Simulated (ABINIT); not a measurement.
# A GW chain in ABINIT: Ge2Sb2Te5 (P-3m1), part 2 of 2

How does a plane-wave GW calculation on Ge2Sb2Te5 (P-3m1) run from the first input to the gap?

ABINIT 10.8.3; PBE and many-body steps on it, plane waves. Known limits of the many-body steps: not at the basis limit; model gap, bands may invert with spin-orbit coupling; screening runs away on this mesh; no spin-orbit coupling; coarse k mesh.

So far. Step 2 (Ground state): The gap is direct, at Γ. Step 3 (Empty states on the mesh, 3×3×1 mesh, 234 bands): On this mesh the gap is 0.275 eV.

### Step 4. Screening, 3×3×1 mesh, 214 bands, screening to 81.6 eV

The RPA dielectric matrix is built and inverted for each q.

This step: RPA screening on PBE, plane waves, norm-conserving pseudopotentials.

File run.abi:

```
acell 3*1.0 Angstrom
rprim 
  4.294064424821 -0.000000000005 0.000000000000
  -2.147032212406 3.718768877384 0.000000000000
  0.000000000000 0.000000000000 17.101346000000
ntypat 3
znucl 32 51 52
natom 9
typat 1 1 2 2 3 3 3 3 3
xred 
  0.333333333333 0.666666666667 0.897105000000
  0.666666666667 0.333333333333 0.102895000000
  0.000000000000 0.000000000000 0.679932000000
  0.000000000000 0.000000000000 0.320068000000
  0.000000000000 0.000000000000 0.000000000000
  0.666666666667 0.333333333333 0.798458000000
  0.333333333333 0.666666666667 0.201542000000
  0.333333333333 0.666666666667 0.580108000000
  0.666666666667 0.333333333333 0.419892000000
pp_dirpath "pseudos"
pseudos "Ge.upf, Sb.upf, Te.upf"
ecut 56
ngkpt 3 3 1
nshiftk 1
shiftk 0 0 0
kptopt 1
chksymbreak 0
istwfk *1
occopt 1
irdwfk 1
optdriver 3
nband 214
ecuteps 3
inclvkb 2
awtr 1
symchi 1
indata_prefix "in"
outdata_prefix "out"
tmpdata_prefix "tmp"
```

Launch:

```sh
OMP_NUM_THREADS=1 mpirun -n 4 abinit run.abi > log
```

Numbers of over 12 decimals in the logs are rounded to 6 here.

Output:

```text
.Version 10.8.3 of ABINIT. v10.8.2 released Aug 2026.

 Symmetries : space group P-3 m 1 (#164); Bravais hP (primitive hexag.)
[... echo of the input left out ...]
== DATASET  1 ==================================================================
-   mpi_nproc: 4, omp_nthreads: 1 (-1 if OMP is not activated)

--- !DatasetInfo
iteration_state: {dtset: 1, }
dimensions: {natom: 9, nkpt: 3, mband: 214, nsppol: 1, nspinor: 1, nspden: 1, mpw: 37003, }
cutoff_energies: {ecut:  56.0, pawecutdg:  -1.0, }
electrons: {nelect:   2.10000000E+02, charge:   0.00000000E+00, occopt:   1.00000000E+00, tsmear:   1.00000000E-02, }

 SCREENING: Calculation of the susceptibility and dielectric matrices

 Based on a program developped by R.W. Godby, V. Olevano, G. Onida, and L. Reining.
 Incorporated in ABINIT by V. Olevano, G.-M. Rignanese, and M. Torrent.
.Using double precision arithmetic ; gwpc =  8

[... cell and pseudopotentials left out ...]
--------------------------------------------------------------------------------

 ==== K-mesh for the wavefunctions ====
 Number of points in the irreducible wedge :     3
[... list of points left out ...]
 Together with 12 symmetry operations and time-reversal symmetry
 yields     9 points in the full Brillouin Zone.

 ==== Q-mesh for the screening function ====
 Number of points in the irreducible wedge :     3
[... list of points left out ...]
 Together with 12 symmetry operations and time-reversal symmetry
 yields     9 points in the full Brillouin Zone.

 setmesh: FFT mesh size selected  =    30x   30x  135
          total number of points  =       121500

 vcoul_init : cutoff-mode = AUXILIARY_FUNCTION
 q-points for optical limit:   1
     1)      0.000010    0.000020    0.000030

- screening: taking advantage of time-reversal symmetry
- Maximum band index for partially occupied states nbvw = 105
- Remaining bands to be divided among processors   nbcw = 109
- Number of bands treated by each node ~27

 Number of electrons calculated from density =  210.0000; Expected =  210.0000
 average of density, n =  0.113953
 r_s =    1.2796
 omega_plasma =   32.5625 [eV]

 calculating chi0 at frequencies [eV] :
  1    0.000000E+00    0.000000E+00
  2    0.000000E+00    3.256251E+01

--------------------------------------------------------------------------------
  q-point number  1        q = ( 0.000000, 0.000000, 0.000000) [r.l.u.]
--------------------------------------------------------------------------------
[... chi0 elements left out ...]
 For q-point:  0.000010 0.000020 0.000030
  dielectric constant = 569.7032
  dielectric constant without local fields = 624.6209

  Average fulfillment of the sum rule on Im[epsilon] for q-point    1 :     30.50  [%]
[... wings left out ...]
  q-point number  2        q = ( 0.333333, 0.000000, 0.000000) [r.l.u.]
--------------------------------------------------------------------------------
[... chi0 elements left out ...]
  Average fulfillment of the sum rule on Im[epsilon] for q-point    2 :     28.28  [%]

 [... 1 further q-points ...]
```

It took 12 min on 4 MPI ranks of Arm Neoverse V1, shared host; peak memory 6.9 GiB.

This step gave:

```yaml
eps_infinity_with_local_fields_on_this_mesh_along_the_program_s_q_direction: 569.7
the_same_without_local_fields: 624.6
plasma_frequency: 32.56 eV
plane_waves_in_the_screening_matrix: 463
```

Local fields lower ε∞ by 9 %. The value itself is an artefact of the mesh, where one narrow direct gap carries too much weight.

### Step 5. Self-energy, 3×3×1 mesh, 214 bands, screening to 81.6 eV

The self-energy is evaluated for the states that the input lists, and the levels follow from it, in one-shot runs by the linearised quasiparticle equation.

This step: G0W0 on PBE, plane waves, norm-conserving pseudopotentials.

run.abi, as its differences from that of step 4:

```diff
@@ -30,8 +30,15 @@
 irdwfk 1
-optdriver 3
+optdriver 4
 nband 214
+gwcalctyp 0
+ecutsigx 56
+symsigma 1
+nkptgw 1
+kptgw 
+  0.0000000000 0.0000000000 0.0000000000
+bdgw 
+  104 107
 ecuteps 3
-inclvkb 2
-awtr 1
-symchi 1
+irdscr 1
+ppmodel 1
 indata_prefix "in"
```

Output:

```text
.Version 10.8.3 of ABINIT. v10.8.2 released Aug 2026.

 Symmetries : space group P-3 m 1 (#164); Bravais hP (primitive hexag.)
[... echo of the input left out ...]
== DATASET  1 ==================================================================
-   mpi_nproc: 4, omp_nthreads: 1 (-1 if OMP is not activated)

--- !DatasetInfo
iteration_state: {dtset: 1, }
dimensions: {natom: 9, nkpt: 3, mband: 214, nsppol: 1, nspinor: 1, nspden: 1, mpw: 37003, }
cutoff_energies: {ecut:  56.0, pawecutdg:  -1.0, }
electrons: {nelect:   2.10000000E+02, charge:   0.00000000E+00, occopt:   1.00000000E+00, tsmear:   1.00000000E-02, }

 SIGMA: Calculation of the GW corrections

 Based on a program developped by R.W. Godby, V. Olevano, G. Onida, and L. Reining.
 Incorporated in ABINIT by V. Olevano, G.-M. Rignanese, and M. Torrent.
.Using double precision arithmetic ; gwpc =  8

[... cell and pseudopotentials left out ...]
--------------------------------------------------------------------------------

 ==== K-mesh for the wavefunctions ====
 Number of points in the irreducible wedge :     3
[... list of points left out ...]
 Together with 12 symmetry operations and time-reversal symmetry
 yields     9 points in the full Brillouin Zone.

 ==== Q-mesh for screening function ====
 Number of points in the irreducible wedge :     3
[... list of points left out ...]
 Together with 12 symmetry operations and time-reversal symmetry
 yields     9 points in the full Brillouin Zone.

 vcoul_init : cutoff-mode = AUXILIARY_FUNCTION
 q-points for optical limit:   1
     1)      0.000010    0.000020    0.000030
 setmesh: FFT mesh size selected  =    48x   48x  225
          total number of points  =       518400

 Number of electrons calculated from density =  210.0000; Expected =  210.0000
 average of density, n =  0.113953
 r_s =    1.2796
 omega_plasma =   32.5625 [eV]

 === KS Band Gaps ===
  >>>> For spin  1
   Minimum direct gap =   0.2753 [eV], located at k-point      :   0.0000  0.0000  0.0000
   Fundamental gap    =   0.2753 [eV], Top of valence bands at :   0.0000  0.0000  0.0000
                                       Bottom of conduction at :   0.0000  0.0000  0.0000
 SIGMA fundamental parameters:
 PLASMON POLE MODEL  1
 number of plane-waves for SigmaX                37003
 number of plane-waves for SigmaC and W            463
 number of plane-waves for wavefunctions         37003
 number of bands                                   214
 number of independent spin polarizations            1
 number of spinorial components                      1
 number of k-points in IBZ                           3
 number of q-points in IBZ                           3
 number of symmetry operations                      12
 number of k-points in BZ                            9
 number of q-points in BZ                            9
 number of frequencies for dSigma/dE                 9
 frequency step for dSigma/dE [eV]                0.25
 number of omega for Sigma on real axis              0
 max omega for Sigma on real axis  [eV]           0.00
 zcut for avoiding poles [eV]                     0.10

 EPSILON^-1 parameters (SCR file):
 dimension of the eps^-1 matrix on file            463
 dimension of the eps^-1 matrix used               463
 number of plane-waves for wavefunctions         37003
 number of bands                                   214
 number of q-points in IBZ                           3
 number of frequencies                               2
 number of real frequencies                          1
 number of imag frequencies                          1

 matrix elements of self-energy operator (all in [eV])

 Perturbative Calculation

--- !SelfEnergy_ee
iteration_state: {dtset: 1, }
kpoint     : [   0.000,    0.000,    0.000, ]
spin       : 1
KS_gap     :    0.275
QP_gap     :    0.261
Delta_QP_KS:   -0.015
data: !SigmaeeData |
     Band     E0 <VxcDFT>   SigX SigC(E0)      Z dSigC/dE  Sig(E)    E-E0       E
      104   6.395 -12.915 -13.829   1.388   0.781  -0.281 -12.545   0.371   6.765
      105   7.239 -13.099 -13.759   1.215   0.784  -0.276 -12.664   0.435   7.675
      106   7.515 -11.704  -8.550  -2.617   0.784  -0.276 -11.283   0.421   7.935
      107   7.515 -11.704  -8.550  -2.617   0.784  -0.276 -11.283   0.421   7.935

== END DATASET(S) ==============================================================
================================================================================

 -outvars: echo values of variables after computation  --------
           etotal      0.0000000000E+00
            nband         214
             nkpt           3
          spgroup         164
 [... the other variables as echoed above ...]

 Calculation completed.
```

Elapsed: 26 s, on 4 MPI ranks; peak memory 5.2 GiB.

Numbers from this step:

```yaml
g0w0_gap_on_the_points_computed: 0.2600 eV
starting_gap_on_the_mesh: 0.2751 eV
k_of_the_valence_top: 0, 0, 0
k_of_the_conduction_bottom: 0, 0, 0
z_at_the_valence_top: 0.784
z_at_the_conduction_bottom: 0.784
least_direct_g0w0_gap_on_the_computed_points: 0.2600 eV
```

The gap on the mesh goes from 0.28 eV to 0.26 eV, a correction of −0.02 eV.

Limits: finite bands, cutoff and mesh; model gap, bands may invert with spin-orbit coupling; no spin-orbit coupling; coarse k mesh. v1 is the top filled band, c1 the lowest empty one. Levels before and after the correction, in eV, zero at the valence-band top of each column:

```csv
,conduction bottom,valence top
Kohn-Sham,0.28,0.00
G0W0,0.26,0.00
```

```csv
,level,energy (eV)
Kohn-Sham,Γ v2,-0.845
Kohn-Sham,Γ v1,0.000
Kohn-Sham,Γ c1-c2,0.275
G0W0,Γ v2,-0.910
G0W0,Γ v1,0.000
G0W0,Γ c1-c2,0.260
```

### Step 6. Where the time went

Times are wall times on the hardware named with each run, good to a factor of about two.

```csv
step,time,share,memory (GiB)
ground state,10 min,32 %,1.2
empty states on the mesh,9.7 min,30 %,1
screening,12 min,36 %,6.9
self-energy,26 s,1 %,5.2
```

### Step 7. Summary of results

```json
{"PBE gap": "0.28 eV, direct", "G0W0 gap on the mesh": "0.26 eV", "GW settings": "3×3×1 mesh, 214 bands, screening to 81.6 eV, Godby-Needs plasmon pole", "known limits": "not at the basis limit; model gap, bands may invert with spin-orbit coupling; screening runs away on this mesh; no spin-orbit coupling; coarse k mesh"}
```

**Reading.** G0W0 moves the gap on the mesh from 0.28 eV to 0.26 eV (−0.02 eV), with Z of 0.78 and 0.78 at the edges. Local fields lower the RPA ε∞ on this mesh from 624.62 to 569.70; a Γ-centred mesh this coarse tends to raise both, most where the direct gap is narrow, while a short band sum lowers them. Only 1 of the mesh's irreducible points was corrected, so a valley elsewhere could overtake. Bands and cutoff are finite, so the gap is not at the basis limit. The miss can reach some tenths of an eV and take either sign; the mesh is an error of its own. In the G0W0 run levels were corrected at 1 k point alone, so a gap called «on the mesh» is the least over those, and an edge elsewhere would be missed. The 3×3×1 mesh is coarse for this cell, which bears on the long-range parts of exchange and screening. With atoms this heavy and so narrow a gap, spin-orbit coupling can invert the bands. These scalar-relativistic gaps are then model values, not to be set against experiment, and a spin-orbit change taken from DFT can't simply be added. On this mesh the RPA ε∞ passes 90, more than nearly any semiconductor shows; a coarse mesh does this where one point with a narrow direct gap carries much weight. The screening is then too strong, and the G0W0 gap should not be taken as the material's.

[Paths, hosts, dates, memory and timing lines, banners, echoed tables and standing remarks are left out of the program output.]

[Logs are printed without paths, hosts, clocks, repeated set-up lines and the standing remarks that a program may print on its own settings, such as how far it seeks lower states.]

[Runs of the session that timed out or met a known fault of the program may be left out.]

[Hosts, paths, dates, database ids (printed as entryN), source tags and the programs' standing remarks are cut or masked in the printed files.]

[G0W0 gaps are taken among the corrected bands and points alone; a level outside them can change the order at an edge.]

[Where the unnamed code stands beside ABINIT at settings called matched, ABINIT's density can come from a denser mesh and the files from another edition; pairs whose starting gaps differed by over 0.03 eV were left out, so agreement reads better than it is.]
